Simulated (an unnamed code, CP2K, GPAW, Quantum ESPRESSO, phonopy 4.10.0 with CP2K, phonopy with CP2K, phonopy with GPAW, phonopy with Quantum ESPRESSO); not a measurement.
# C (Diamond): bases and programs for finite displacements, part 2 of 2

Aim: the phonons of C (Diamond) from the forces of several programs and bases.

Quantum ESPRESSO 7.5; DFT LDA, scalar-relativistic, plane waves, JTH PAW pseudopotentials (first level; the others are named where they enter).

So far, highest frequency (cm⁻¹): step 5 (force constants by phonopy, Quantum ESPRESSO LDA (own cell)) 1353; step 8 (from forces to phonons, GPAW LDA (own cell)) 1355.

**10. Forces on displaced supercells, CP2K LDA SZV-MOLOPT-SR-GTH**

Gaussian orbitals (SZV-MOLOPT-SR-GTH) carry the states and a plane-wave grid the density; both limit the forces.

This step: DFT LDA, Gaussian and plane waves, SZV-MOLOPT-SR-GTH basis, GTH pseudopotentials (CP2K 2026.2).

Contents of forces.py:

```python
import os
import numpy as np
from ase.io import read, write
from ase.units import Rydberg
from ase.calculators.cp2k import CP2K
from glob import glob

INP = '''&FORCE_EVAL
 &DFT
  &XC
   &XC_FUNCTIONAL PADE
   &END
  &END
  &MGRID
   REL_CUTOFF 60
  &END
  &QS
   EPS_DEFAULT 1E-12
  &END
  &KPOINTS
   SCHEME MONKHORST-PACK 2 2 2
   GAMMA_CENTERED T
  &END
  &SCF
   EPS_SCF 2E-8
   SCF_GUESS ATOMIC
   ADDED_MOS 32
   &DIAGONALIZATION
   &END
   &MIXING
    METHOD BROYDEN_MIXING
    ALPHA 0.2
    NBUFFER 10
   &END
   &SMEAR
    METHOD FERMI_DIRAC
    ELECTRONIC_TEMPERATURE 300
   &END
  &END
 &END
&END'''

def calculator(label):
    return CP2K(command='mpirun -n 4 cp2k.psmp -s', label=label, xc=None, basis_set='SZV-MOLOPT-SR-GTH', basis_set_file='BASIS_MOLOPT',
                potential_file='GTH_POTENTIALS', pseudo_potential='GTH-PADE', cutoff=800 * Rydberg, max_scf=200,
                stress_tensor=False, print_level='MEDIUM', inp=INP)

forces = []
for name in sorted(glob('POSCAR-*')):
    atoms = read(name, format='vasp')
    atoms.calc = calculator(name.replace('POSCAR', 'disp'))
    forces.append(atoms.get_forces())
    print(name, 'energy', round(atoms.get_potential_energy(), 6), 'eV  largest force', round(float(abs(forces[-1]).max()), 5), 'eV/A', flush=True)
    atoms.calc.close()
np.save('forces.npy', np.array(forces))
```

Contents of POSCAR:

```
C 
 1.0000000000000000
    -1.7646874000000001    0.0000000000000000    1.7646873999999997
     0.0000000000000000    1.7646874000000008    1.7646874000000001
    -1.7646874000000006    1.7646874000000012    0.0000000000000000
 C  
   2
Direct
  0.5000000000000000  0.5000000000000000  0.5000000000000000
  0.2500000000000000  0.2500000000000000  0.2500000000000000
```

Contents of displace.py:

```python
import phonopy
from phonopy.interface.calculator import read_crystal_structure, write_supercells_with_displacements

cell, info = read_crystal_structure('POSCAR', interface_mode='vasp')
ph = phonopy.Phonopy(cell, supercell_matrix=[2, 2, 2], primitive_matrix='P')
ph.generate_displacements(distance=0.03)
write_supercells_with_displacements('vasp', ph.supercell, ph.supercells_with_displacements)
ph.save('phonopy_disp.yaml')
print(len(ph.supercells_with_displacements), 'displaced supercells of', len(ph.supercell), 'atoms')
```

On the command line:

```bash
python displace.py
python forces.py
```

Worked out from the results:

```yaml
net_force_left_over_by_displaced_cell: 1.00e-5 eV/Å
```

The largest force component is 1.3 eV/Å.

**11. Force constants by phonopy, CP2K LDA SZV-MOLOPT-SR-GTH**

Contents of phonons.py:

```python
import numpy as np
import phonopy

ph = phonopy.load('phonopy_disp.yaml', produce_fc=False, is_nac=False)
f = np.load('forces.npy')
ph.forces = f - f.mean(axis=1, keepdims=True)
ph.produce_force_constants()
ph.symmetrize_force_constants()
ph.run_mesh([2, 2, 2], is_gamma_center=True)
for q, w, x in zip(ph.mesh.qpoints, ph.mesh.weights, ph.mesh.frequencies):
    print('q', np.round(q, 4), 'weight', w, 'THz', np.round(x, 3))
ph.run_mesh([15, 15, 15], is_gamma_center=True)
ph.run_thermal_properties(temperatures=[100, 300], cutoff_frequency=0.05)
for t, F, S, C in zip(*ph.thermal_properties.thermal_properties):
    print(f'T {t:.0f} K  F {F:.3f} kJ/mol  S {S:.3f} J/K/mol  Cv {C:.3f} J/K/mol')
```

On the command line:

```bash
python phonons.py
```

Worked out from the results:

- highest optical zone-centre mode (no LO-TO term): 1509 cm⁻¹
- lowest optical zone-centre mode: 1509 cm⁻¹
- lowest mode on the q mesh (acoustic ones at the zone centre apart): 618.4 cm⁻¹

No LO-TO term; unit eigenvectors of the mass-weighted matrix. Modes at Γ:

```csv
mode,frequency (cm⁻¹),symmetry
1,0.0,T1u
2,0.0,T1u
3,0.0,T1u
4,1509.5,T2g
5,1509.5,T2g
6,1509.5,T2g
```

Frequencies (cm⁻¹) at each irreducible wavevector; negative means imaginary. Frequencies by wavevector:

```csv
q (fractions),star,mode 1,mode 2,mode 3,mode 4,mode 5,mode 6
0 0 0,1,0,0,0,1509,1509,1509
-0.5 0 0,4,618.4,618.4,1241,1413,1419,1419
-0.5 -0.5 0,3,904.5,904.5,1296,1296,1360,1360
```

The highest mode goes from 1353 cm⁻¹ in the first level to 1527 cm⁻¹ in the same cell.

**12. Side by side: Quantum ESPRESSO LDA JTH PAW 50 (own cell) and CP2K LDA SZV-MOLOPT-SR-GTH 800**

Modes are paired by rank here, not by symmetry.

Numbers from this step:

```yaml
root_mean_square_difference: 156.6 cm⁻¹
largest_difference: 195.2 cm⁻¹
root_mean_square_difference_on_the_path: 145.5 cm⁻¹
largest_difference_on_the_path: 195.3 cm⁻¹
```

The 12 of 15 modes that differ most. Frequencies side by side:

```csv
q (reciprocal lattice),mode,Quantum ESPRESSO LDA JTH PAW 50 (own cell) (cm⁻¹),CP2K LDA SZV-MOLOPT-SR-GTH 800 (cm⁻¹)
0 0 0,4,1325,1509
0 0 0,5,1325,1509
0 0 0,6,1325,1509
-0.5 0 0,3,1080,1241
-0.5 0 0,4,1234,1413
-0.5 0 0,5,1234,1419
-0.5 0 0,6,1266,1419
-0.5 -0.5 0,1,788.7,904.5
-0.5 -0.5 0,3,1101,1296
-0.5 -0.5 0,4,1101,1296
-0.5 -0.5 0,5,1221,1360
-0.5 -0.5 0,6,1221,1360
```

Lines: Quantum ESPRESSO LDA JTH PAW 50 (own cell). Phonon branches along the path, in cm⁻¹:

```csv
point,branch 1,branch 2,branch 3,branch 4,branch 5,branch 6
Γ,0,0,0,1326,1326,1326
halfway,483,483,743,1255,1255,1353
X,789,789,1101,1101,1221,1221
halfway,773,843,1091,1112,1192,1227
U,726,952,1061,1124,1142,1239
K,726,952,1061,1124,1142,1239
halfway,432,558,766,1268,1275,1318
Γ,0,0,0,1326,1326,1326
halfway,369,369,691,1286,1286,1336
L,551,551,1080,1234,1234,1266
halfway,647,777,1087,1163,1215,1234
W,866,866,1100,1100,1177,1177
halfway,825,825,1101,1101,1201,1201
X,789,789,1101,1101,1221,1221
```

The same for CP2K LDA SZV-MOLOPT-SR-GTH 800:

```csv
point,branch 1,branch 2,branch 3,branch 4,branch 5,branch 6
Γ,0,0,0,1509,1509,1509
X,904,904,1296,1296,1360,1360
U,829,1065,1222,1271,1333,1408
K,829,1065,1222,1271,1333,1408
Γ,0,0,0,1509,1509,1509
L,618,618,1241,1413,1419,1419
W,980,980,1247,1247,1360,1360
X,904,904,1296,1296,1360,1360
```

Differences on the mesh leave out the acoustic modes at Γ and count each listed wavevector once.

The largest difference on the solved modes is 195.2 cm⁻¹, 14 % of the first level's highest frequency, between 1101 and 1296 cm⁻¹ as paired by rank. With one functional a miss of this size is no scatter between programs: it points to the atomic-orbital basis or the pseudopotentials of the second run.

**13. The ladder**

Results are set side by side.

No LO-TO term in any row. Ladder, by row:

```csv
level,volume (Å³/atom),highest (cm⁻¹),mean of the real modes (cm⁻¹),"deepest imaginary point, path included (cm⁻¹; 0: none)",zero-point energy (eV/cell),supercell
Quantum ESPRESSO LDA JTH PAW 50 (own cell),5.495,1353,986.8,0,0.367,2x2x2
GPAW LDA 650 (own cell),5.502,1355,987.3,0,0.3672,2x2x2
CP2K LDA SZV-MOLOPT-SR-GTH 800,5.495,1527,1125,0,0.4184,2x2x2
```

The highest mode spans 1353.3 to 1526.8 cm⁻¹ over the rows.

**14. Summary of results**

* space group after relaxation: Fd-3m
* highest optical zone-centre mode (no LO-TO term) (first level): 1325 cm⁻¹
* lowest mode on the q mesh (acoustic ones at the zone centre apart) (first level): 550.8 cm⁻¹
* highest frequency, Quantum ESPRESSO LDA JTH PAW 50 (own cell): 1353 cm⁻¹
* highest frequency, GPAW LDA 650 (own cell): 1355 cm⁻¹
* highest frequency, CP2K LDA SZV-MOLOPT-SR-GTH 800: 1527 cm⁻¹

In words: In the first level's cell, CP2K LDA SZV-MOLOPT-SR-GTH 800 misses Quantum ESPRESSO LDA JTH PAW 50 by 12 % of its highest frequency (root mean square). Each in its own relaxed cell, GPAW LDA 650 misses Quantum ESPRESSO LDA JTH PAW 50 by 0.087 % of its highest frequency (root mean square). With Quantum ESPRESSO LDA, C (Diamond) is stable on the wavevectors solved, and its spectrum reaches 1353 cm⁻¹. GPAW LDA 650 (own cell) and CP2K LDA SZV-MOLOPT-SR-GTH 800 stand 12 % apart by the same measure. Where modes are paired by rank, a crossing of modes can hide larger changes than these shares show. These are harmonic frequencies at zero temperature: anharmonic shifts and linewidths and thermal expansion are left out. The unnamed code's run uses PAW files made for PBE under another functional. The q mesh stands for a supercell only 5.0 Å across, so branches between the solved wavevectors are rough.

[Host names and launcher messages were left out of these logs when they were recorded.]

[Logs are printed without paths, hosts, clocks, repeated set-up lines and the standing remarks that a program may print on its own settings, such as how far it seeks lower states.]

[Hosts, paths, dates, database ids (printed as entryN), source tags and the programs' standing remarks are cut or masked in the printed files.]
